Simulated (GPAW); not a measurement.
**K2S (Fm-3m): refractive index against wavelength**

The refractive index of K2S (Fm-3m) below the direct gap (2.60 eV on the mesh) is read from one computed spectrum, n = √(Re ε).

Cell: a, b, c = 5.226, 5.226, 5.226 Å (primitive vectors), 3 atoms.

Method: GPAW 26.7.0, PBE, RPA, k-mesh 8×8×8, local fields up to 60 eV, Lorentzian half width 0.1 eV.

Launch of the response step: `OMP_NUM_THREADS=1 python df.py`. The run took 2.1 min, its band step included, on 1 thread of Arm Neoverse V2 (shared host).

| wavelength (nm) | photon energy E (eV) | n |
| --- | --- | --- |
| 3000 | 0.413 | 1.6775 |
| 2000 | 0.620 | 1.6813 |
| 1550 | 0.800 | ? |
| 1310 | 0.946 | 1.6908 |
| 1064 | 1.165 | 1.7000 |
| 850 | 1.459 | 1.7166 |
| 700 | 1.771 | 1.7415 |

In the single-oscillator model n² − 1 = E₀E_d/(E₀² − E²), so 1/(n² − 1) = E₀/E_d − E²/(E₀E_d) is linear in E².

Working, on the rows shown:

| x = E² (eV²) | y = 1/(n² − 1) |
| --- | --- |
| 0.170801 | 0.551266 |
| 0.384302 | 0.547414 |
| 0.895757 | 0.53798 |
| 1.35784 | 0.529101 |
| 2.12762 | 0.513686 |
| 3.13716 | 0.491927 |

Means: x̄ = 1.3456, ȳ = 0.52856. Σ(x − x̄)(y − ȳ) = -0.1263, Σ(x − x̄)² = 6.328. Slope = -0.1263 / 6.328 = -0.01996; intercept = ȳ − slope · x̄ = 0.55542. Turned back into n, the line misses the rows shown by at most 0.001.

Question: What does the fit predict for the withheld row, and how well does it do?

Answer: At x = 0.63984 the line gives y = 0.54265, that is 1.6861. The run gave 1.6860, so the interpolation is off by 6.6e-05, 0.1 % of the range in the table.

Refitted with all rows, the slope is -0.01996 and the intercept 0.55543. These give E₀ = √(intercept/−slope) = 5.27 eV and E_d = E₀/intercept = 9.5 eV; E₀ is 2.0 times the direct gap. The electronic limit at long wavelengths, without lattice vibrations, is n = √(1 + 1/intercept) = 1.673. Excitons are left out; PBE gaps are as a rule too small. The values come from a sum over the points of one k-mesh and carry its error, which grows as the direct gap shrinks.
